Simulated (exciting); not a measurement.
# Electron–core-hole interaction in the O K spectrum of AlBO3

How far do the exchange and direct terms reshape the O K edge of AlBO3?

Method: X-ray absorption, core-level Bethe-Salpeter equation, exchange and statically screened direct term, Tamm-Dancoff, all-electron LAPW+lo LDA, in exciting sodium.

Report form: the programs' logs are mostly left out.

**1. Set-up**

It takes space group R-3c (No. 167, trigonal). Conventional cell: a = 4.464 Å, b = 4.464 Å, c = 13.745 Å, α = 90.00°, β = 90.00°, γ = 120.00°. Al has 6 O at 1.92 Å nearest. O has 1 B at 1.38 Å and 2 Al at 1.92 Å nearest. Nearest to B lie 3 O at 1.38 Å. Farther neighbours and most contacts between anions are not listed.

Structure file:

```xyz
10
Lattice="2.2319 1.2886 4.5817 -2.2319 1.2886 4.5817 0.0000 -2.5772 4.5817" Properties=species:S:1:pos:R:3 pbc="T T T"
Al    0.0000    0.0000    6.8725
Al    0.0000    0.0000    0.0000
O    -0.6897    1.3826    5.7271
O     1.5422   -0.0940    5.7271
O    -0.8525   -1.2886    5.7271
O     0.6897   -1.3826    8.0179
O    -1.5422    0.0940    8.0179
O     0.8525    1.2886    8.0179
B     0.0000    0.0000   10.3088
B     0.0000    0.0000    3.4363
```

Differences between curves are given as r.m.s. difference over r.m.s. height.

**2. The self-consistent potential**

The species files are the program's own, with muffin-tin radii set in the input.

input.xml reads:

```
<input>
  <title>AlBO3</title>
  <structure speciespath="." autormt="false" epslat="1.0e-5">
    <crystal>
      <basevect>4.2176797368 2.4350785314 8.6580951928</basevect>
      <basevect>-4.2176797368 2.4350785314 8.6580951928</basevect>
      <basevect>0.0000000000 -4.8701570628 8.6580951928</basevect>
    </crystal>
    <species speciesfile="Al.xml" rmt="1.833">
      <atom coord="0.5000000000 0.5000000000 0.5000000000"/>
      <atom coord="0.0000000000 0.0000000000 0.0000000000"/>
    </species>
    <species speciesfile="O.xml" rmt="1.264">
      <atom coord="0.4409800000 0.7500000000 0.0590200000"/>
      <atom coord="0.7500000000 0.0590200000 0.4409800000"/>
      <atom coord="0.0590200000 0.4409800000 0.7500000000"/>
      <atom coord="0.5590200000 0.2500000000 0.9409800000"/>
      <atom coord="0.2500000000 0.9409800000 0.5590200000"/>
      <atom coord="0.9409800000 0.5590200000 0.2500000000"/>
    </species>
    <species speciesfile="B.xml" rmt="1.264">
      <atom coord="0.7500000000 0.7500000000 0.7500000000"/>
      <atom coord="0.2500000000 0.2500000000 0.2500000000"/>
    </species>
  </structure>
  <groundstate do="fromscratch" xctype="LDA_PW" ngridk="3 3 3" rgkmax="6.5" gmaxvr="14" nempty="8" swidth="0.001" maxscl="100" epsengy="1e-5"/>
</input>
```

The run is started by

```
> OMP_NUM_THREADS=1 mpirun -n 2 exciting
```

The job ended after 6.7 min (2 MPI ranks of Intel Xeon at 2.50GHz (Skylake/Cascade Lake), shared host).

The warnings file holds hints only, no warning.

The mesh shows a gap of 5.77 eV. Core levels (Dirac, from the valence top):

```csv
atom,level,energy (eV)
Al,1s1/2,-1496.9
Al,2s1/2,-100.1
O,1s1/2,-500.2
B,1s1/2,-170.2
```

**3. A richer basis for the empty states**

Each species file gets more local orbitals, built from u and its energy derivative at 0.15 Ha and u at 0.9 Ha.

input.xml is that of step 2.

SPECIES.xml, added lines reads:

```
<lo l="L">  <!-- L = 0, 1, 2 -->
  <wf matchingOrder="0" trialEnergy="0.1500" searchE="false"/>
  <wf matchingOrder="1" trialEnergy="0.1500" searchE="false"/>
  <wf matchingOrder="0" trialEnergy="0.9000" searchE="false"/>
</lo>
```

The run is started by

```
> OMP_NUM_THREADS=1 mpirun -n 2 exciting
```

Elapsed: 5.7 min, on 2 MPI ranks.

Against the first ground state the total energy moves by -6 meV an atom and the gap by 0.00 eV.

**4. Screening, kernels and BSE for O atom 3**

The absorber has 1 B at 1.38 Å (terminal, site symmetry 2).

input.xml: that of step 3 with these lines changed.

```diff
@@ -25,3 +25,20 @@
   </structure>
-  <groundstate do="fromscratch" xctype="LDA_PW" ngridk="3 3 3" rgkmax="6.5" gmaxvr="14" nempty="8" swidth="0.001" maxscl="100" epsengy="1e-5"/>
+  <groundstate do="skip" xctype="LDA_PW" ngridk="3 3 3" rgkmax="6.5" gmaxvr="14" nempty="8" swidth="0.001" maxscl="100" epsengy="1e-5"/>
+  <xs xstype="BSE" ngridk="3 3 3" ngridq="3 3 3" vkloff="0.097 0.273 0.493" rgkmax="6.5" nempty="32" gqmax="3" lmaxapwwf="5" lmaxemat="2" broad="0.01654" tevout="true">
+    <energywindow intv="18.149 19.766" points="439"/>
+    <screening screentype="full" nempty="55"/>
+    <BSE xas="true" xasspecies="2" xasatom="1" xasedge="K" bsetype="singlet" nstlxas="1 28"/>
+    <qpointset>
+      <qpoint>0 0 0</qpoint>
+    </qpointset>
+    <plan>
+      <doonly task="xsgeneigvec"/>
+      <doonly task="writepmatxs"/>
+      <doonly task="scrgeneigvec"/>
+      <doonly task="scrwritepmat"/>
+      <doonly task="screen"/>
+      <doonly task="scrcoulint"/>
+      <doonly task="exccoulint"/>
+    </plan>
+  </xs>
 </input>
```

input.xml for the last start (plan only) reads:

```
  <plan>
    <doonly task="bse"/>
  </plan>
```

The run is started by

```
> OMP_NUM_THREADS=1 mpirun -n 2 exciting
> OMP_NUM_THREADS=2 exciting
```

Run time: 69 min. Hardware: 2 MPI ranks.

Wall time by task: xsgeneigvec 1.8 min, writepmatxs 28 s, scrgeneigvec 1.8 min, scrwritepmat 29 s, screen 23 min, scrcoulint 29 min, exccoulint 13 min, bse 9.5 s.

The O K spectrum of O atom 3 (energy from the Kohn–Sham onset, core level to the lowest empty state found on the meshes used, 505.86 eV; the ground-state mesh sets it, and the shifted mesh has its lowest transition 0.07 eV above it; Im ε scaled to the maximum of the singlet run; cut below the end of the band set):

```csv
E (eV),isotropic,ε ⊥ c,ε ∥ c
-6.0,0.02,0.01,0.03
-5.5,0.02,0.01,0.04
-5.0,0.03,0.02,0.05
-4.5,0.04,0.02,0.07
-4.0,0.05,0.02,0.10
-3.5,0.08,0.03,0.17
-3.0,0.14,0.03,0.36
-2.5,0.36,0.05,0.98
-2.0,0.45,0.06,1.21
-1.5,0.23,0.08,0.51
-1.0,0.22,0.15,0.38
-0.5,0.31,0.26,0.42
0.0,0.39,0.36,0.45
0.5,0.48,0.47,0.52
1.0,0.63,0.62,0.66
1.5,0.88,0.86,0.93
2.0,0.97,0.96,0.99
2.5,0.84,0.90,0.71
3.0,0.79,0.89,0.58
3.5,0.72,0.85,0.47
4.0,0.68,0.84,0.37
4.5,0.76,0.95,0.37
5.0,0.82,1.00,0.47
5.5,0.83,0.99,0.51
6.0,0.76,0.88,0.53
6.5,0.72,0.82,0.51
7.0,0.63,0.70,0.49
7.5,0.53,0.58,0.43
8.0,0.43,0.48,0.33
8.5,0.36,0.42,0.24
9.0,0.33,0.39,0.21
9.5,0.28,0.32,0.19
10.0,0.23,0.27,0.15
10.5,0.21,0.26,0.12
11.0,0.20,0.25,0.09
11.5,0.17,0.22,0.07
12.0,0.14,0.18,0.07
12.5,0.12,0.14,0.06
13.0,0.10,0.13,0.06
13.5,0.11,0.13,0.08
14.0,0.10,0.11,0.08
```

Maxima (height): -2.2 eV (0.51), 1.8 eV (1.00) and 5.4 eV (0.83).

The Hamiltonian has 1512 rows. The lowest groups of eigenvalues and the brightest ones, on the scale above (the program counts from the shifted mesh's onset, 0.07 eV higher). Core spinors bring spin-forbidden partners, so dark means forbidden by spin or by symmetry, and the shifted mesh splits states that symmetry would keep together:

```csv
energy (eV),states within 10 meV,relative strength
-2.227,1,dark
-2.192,1,1.00
-0.817,2,0.036
-0.758,2,0.083
-0.547,2,0.010
-0.509,2,0.047
1.383,2,0.18
1.486,2,0.21
1.715,2,0.25
1.773,1,0.53
1.890,2,0.25
2.057,2,0.21
```

**5. Independent particles**

input.xml: that of step 4 with these lines changed.

```diff
@@ -29,3 +29,3 @@
     <screening screentype="full" nempty="55"/>
-    <BSE xas="true" xasspecies="2" xasatom="1" xasedge="K" bsetype="singlet" nstlxas="1 28"/>
+    <BSE xas="true" xasspecies="2" xasatom="1" xasedge="K" bsetype="IP" nstlxas="1 28"/>
     <qpointset>
@@ -34,9 +34,3 @@
     <plan>
-      <doonly task="xsgeneigvec"/>
-      <doonly task="writepmatxs"/>
-      <doonly task="scrgeneigvec"/>
-      <doonly task="scrwritepmat"/>
-      <doonly task="screen"/>
-      <doonly task="scrcoulint"/>
-      <doonly task="exccoulint"/>
+      <doonly task="bse"/>
     </plan>
```

The run is started by

```
> OMP_NUM_THREADS=2 exciting
```

It took 3 s on 2 threads.

Maxima (height): 1.4 eV (0.27), 4.7 eV (0.48) and 9.0 eV (1.07). Against the singlet run the r.m.s. difference is 82 %. Moving the earlier curve by +6.4 eV leaves 28 %. The highest maximum lies at 9.0 eV (1.07), against 1.8 eV (1.00).

**6. Exchange alone**

input.xml: that of step 5 with these lines changed.

```diff
@@ -29,3 +29,3 @@
     <screening screentype="full" nempty="55"/>
-    <BSE xas="true" xasspecies="2" xasatom="1" xasedge="K" bsetype="IP" nstlxas="1 28"/>
+    <BSE xas="true" xasspecies="2" xasatom="1" xasedge="K" bsetype="RPA" nstlxas="1 28"/>
     <qpointset>
```

The run is started by

```
> OMP_NUM_THREADS=2 exciting
```

Wall time 10 s (2 threads).

Maxima (height): 1.4 eV (0.26), 4.7 eV (0.46) and 9.1 eV (1.08). The spectrum differs from the independent-particle run by 3 % r.m.s.

**7. Direct term alone**

input.xml: that of step 6 with these lines changed.

```diff
@@ -29,3 +29,3 @@
     <screening screentype="full" nempty="55"/>
-    <BSE xas="true" xasspecies="2" xasatom="1" xasedge="K" bsetype="RPA" nstlxas="1 28"/>
+    <BSE xas="true" xasspecies="2" xasatom="1" xasedge="K" bsetype="triplet" nstlxas="1 28"/>
     <qpointset>
```

The run is started by

```
> OMP_NUM_THREADS=2 exciting
```

The job ended after 10 s (2 threads).

Maxima (height): -2.2 eV (0.53), 1.8 eV (1.03) and 5.3 eV (0.82). Against the singlet run the r.m.s. difference is 4 %.

**8. Local-field cutoff**

Changed against the first singlet run: cutoff of the kernels (bohr⁻¹) from 3 to 2.

input.xml: that of step 7 with these lines changed.

```diff
@@ -26,6 +26,6 @@
   <groundstate do="skip" xctype="LDA_PW" ngridk="3 3 3" rgkmax="6.5" gmaxvr="14" nempty="8" swidth="0.001" maxscl="100" epsengy="1e-5"/>
-  <xs xstype="BSE" ngridk="3 3 3" ngridq="3 3 3" vkloff="0.097 0.273 0.493" rgkmax="6.5" nempty="32" gqmax="3" lmaxapwwf="5" lmaxemat="2" broad="0.01654" tevout="true">
+  <xs xstype="BSE" ngridk="3 3 3" ngridq="3 3 3" vkloff="0.097 0.273 0.493" rgkmax="6.5" nempty="32" gqmax="2" lmaxapwwf="5" lmaxemat="2" broad="0.01654" tevout="true">
     <energywindow intv="18.149 19.766" points="439"/>
     <screening screentype="full" nempty="55"/>
-    <BSE xas="true" xasspecies="2" xasatom="1" xasedge="K" bsetype="triplet" nstlxas="1 28"/>
+    <BSE xas="true" xasspecies="2" xasatom="1" xasedge="K" bsetype="singlet" nstlxas="1 28"/>
     <qpointset>
@@ -34,3 +34,6 @@
     <plan>
-      <doonly task="bse"/>
+      <doonly task="xsgeneigvec"/>
+      <doonly task="screen"/>
+      <doonly task="scrcoulint"/>
+      <doonly task="exccoulint"/>
     </plan>
```

input.xml for the last start (plan only) reads:

```
  <plan>
    <doonly task="bse"/>
  </plan>
```

The run is started by

```
> OMP_NUM_THREADS=1 mpirun -n 2 exciting
> OMP_NUM_THREADS=2 exciting
```

Elapsed: 20 min, on 2 MPI ranks.

Wall time by task: xsgeneigvec 88 s, screen 6.1 min, scrcoulint 8.5 min, exccoulint 3.7 min, bse 9.6 s.

These settings are cheaper. Against the singlet run the r.m.s. difference is 8 %. The highest maximum lies at 1.9 eV (0.94), against 1.8 eV (1.00). The first bright state moves from -2.19 to -2.15 eV. The kernels miss the short-range part of the Coulomb interaction, its components above their cutoff.

```csv
E (eV),first run,this run
-5.0,0.03,0.03
-4.0,0.05,0.04
-3.0,0.14,0.12
-2.0,0.45,0.43
-1.0,0.22,0.21
0.0,0.39,0.35
1.0,0.63,0.55
2.0,0.97,0.93
3.0,0.79,0.76
4.0,0.68,0.67
5.0,0.82,0.84
6.0,0.76,0.82
7.0,0.63,0.71
8.0,0.43,0.48
9.0,0.33,0.35
10.0,0.23,0.25
11.0,0.20,0.21
12.0,0.14,0.15
13.0,0.10,0.11
14.0,0.10,0.11
```

**9. Coarser mesh**

Changed against the first singlet run: k mesh from 3×3×3 to 2×2×2.

input.xml: that of step 8 with these lines changed.

```diff
@@ -26,3 +26,3 @@
   <groundstate do="skip" xctype="LDA_PW" ngridk="3 3 3" rgkmax="6.5" gmaxvr="14" nempty="8" swidth="0.001" maxscl="100" epsengy="1e-5"/>
-  <xs xstype="BSE" ngridk="3 3 3" ngridq="3 3 3" vkloff="0.097 0.273 0.493" rgkmax="6.5" nempty="32" gqmax="2" lmaxapwwf="5" lmaxemat="2" broad="0.01654" tevout="true">
+  <xs xstype="BSE" ngridk="2 2 2" ngridq="2 2 2" vkloff="0.097 0.273 0.493" rgkmax="6.5" nempty="32" gqmax="3" lmaxapwwf="5" lmaxemat="2" broad="0.01654" tevout="true">
     <energywindow intv="18.149 19.766" points="439"/>
@@ -35,2 +35,5 @@
       <doonly task="xsgeneigvec"/>
+      <doonly task="writepmatxs"/>
+      <doonly task="scrgeneigvec"/>
+      <doonly task="scrwritepmat"/>
       <doonly task="screen"/>
```

input.xml for the last start (plan only) reads:

```
  <plan>
    <doonly task="bse"/>
  </plan>
```

Elapsed: 13 min, on 2 MPI ranks.

Wall time by task: xsgeneigvec 34 s, writepmatxs 15 s, scrgeneigvec 29 s, scrwritepmat 15 s, screen 4.7 min, scrcoulint 3 min, exccoulint 3.6 min, bse 1.6 s.

These settings are cheaper. Against the singlet run the r.m.s. difference is 5 %. The highest maximum lies at 2.2 eV (0.91), against 1.8 eV (1.00). The lowest bare transition of this run lies at 0.23 eV, against 0.07. A coarse mesh samples few band energies, and it inflates the long-range part of the attraction.

```csv
E (eV),first run,this run
-5.0,0.03,0.03
-4.0,0.05,0.05
-3.0,0.14,0.14
-2.0,0.45,0.46
-1.0,0.22,0.23
0.0,0.39,0.39
1.0,0.63,0.64
2.0,0.97,0.91
3.0,0.79,0.77
4.0,0.68,0.69
5.0,0.82,0.85
6.0,0.76,0.73
7.0,0.63,0.69
8.0,0.43,0.46
9.0,0.33,0.33
10.0,0.23,0.24
11.0,0.20,0.19
12.0,0.14,0.15
13.0,0.10,0.11
14.0,0.10,0.09
```

**10. The levels of theory side by side**

```csv
level,curve passes 0.15 (eV),highest maximum (eV),its height
IP,0.4,9.0,1.07
RPA,0.4,9.1,1.08
direct only,-3.0,1.8,1.03
singlet,-2.9,1.8,1.00
```

```csv
E (eV),IP,RPA,direct only,singlet
-5.0,0.01,0.01,0.03,0.03
-4.0,0.01,0.01,0.05,0.05
-3.0,0.01,0.01,0.16,0.14
-2.0,0.02,0.02,0.44,0.45
-1.0,0.03,0.03,0.23,0.22
0.0,0.10,0.09,0.41,0.39
1.0,0.25,0.24,0.68,0.63
2.0,0.22,0.21,0.98,0.97
3.0,0.23,0.22,0.79,0.79
4.0,0.38,0.36,0.68,0.68
5.0,0.45,0.44,0.81,0.82
6.0,0.41,0.39,0.74,0.76
7.0,0.58,0.55,0.60,0.63
8.0,0.76,0.72,0.40,0.43
9.0,1.07,1.06,0.31,0.33
10.0,0.80,0.82,0.22,0.23
11.0,0.67,0.68,0.19,0.20
12.0,0.58,0.60,0.13,0.14
13.0,0.52,0.54,0.10,0.10
14.0,0.39,0.41,0.10,0.10
```

**11. Outcome**

```yaml
absorber_and_edge: O K, atom 3
surroundings: 1 B at 1.38 Å (terminal, site symmetry 2)
first_bright_state: -2.19 eV from the Kohn–Sham onset, on this mesh
highest_maximum: 1.8 eV
cost_of_the_bse_run: 69 min on 2 MPI ranks of Intel Xeon at 2.50GHz (Skylake/Cascade Lake), shared host; the last task ran on as many threads
```

What this shows: Is a core exciton bound? Yes on this mesh: the first bright state (over 5 % of the brightest) lies at -2.19 eV from the Kohn–Sham onset and at -2.26 eV from the lowest bare transition of its own mesh. Exchange alone changes the independent-particle spectrum by 3 % r.m.s. Leaving exchange out of the full kernel changes the spectrum by 4 % r.m.s. Binding energies aren't converged on 27 k points, and fine structure above the first lines is partly noise of the mesh. The kernel cutoff is low for a compact core orbital, so the effect of exchange is a lower bound. The zero comes from the unshifted 3×3×3 ground-state mesh; it is exact only where the band minimum lies on that mesh. The Kohn–Sham onset, 506 eV, is no photon energy: the scale needs a rigid shift. Bands and screening come from semilocal DFT, whose small gap overscreens. Vibrations and energy-dependent lifetimes are left out. The structure is a published determination, not relaxed.

[Logs are printed without paths, hosts, clocks, repeated set-up lines and the standing remarks that a program may print on its own settings, such as how far it seeks lower states.]

[Hosts, paths, dates, database ids (printed as entryN), source tags and the programs' standing remarks are cut or masked in the printed files.]
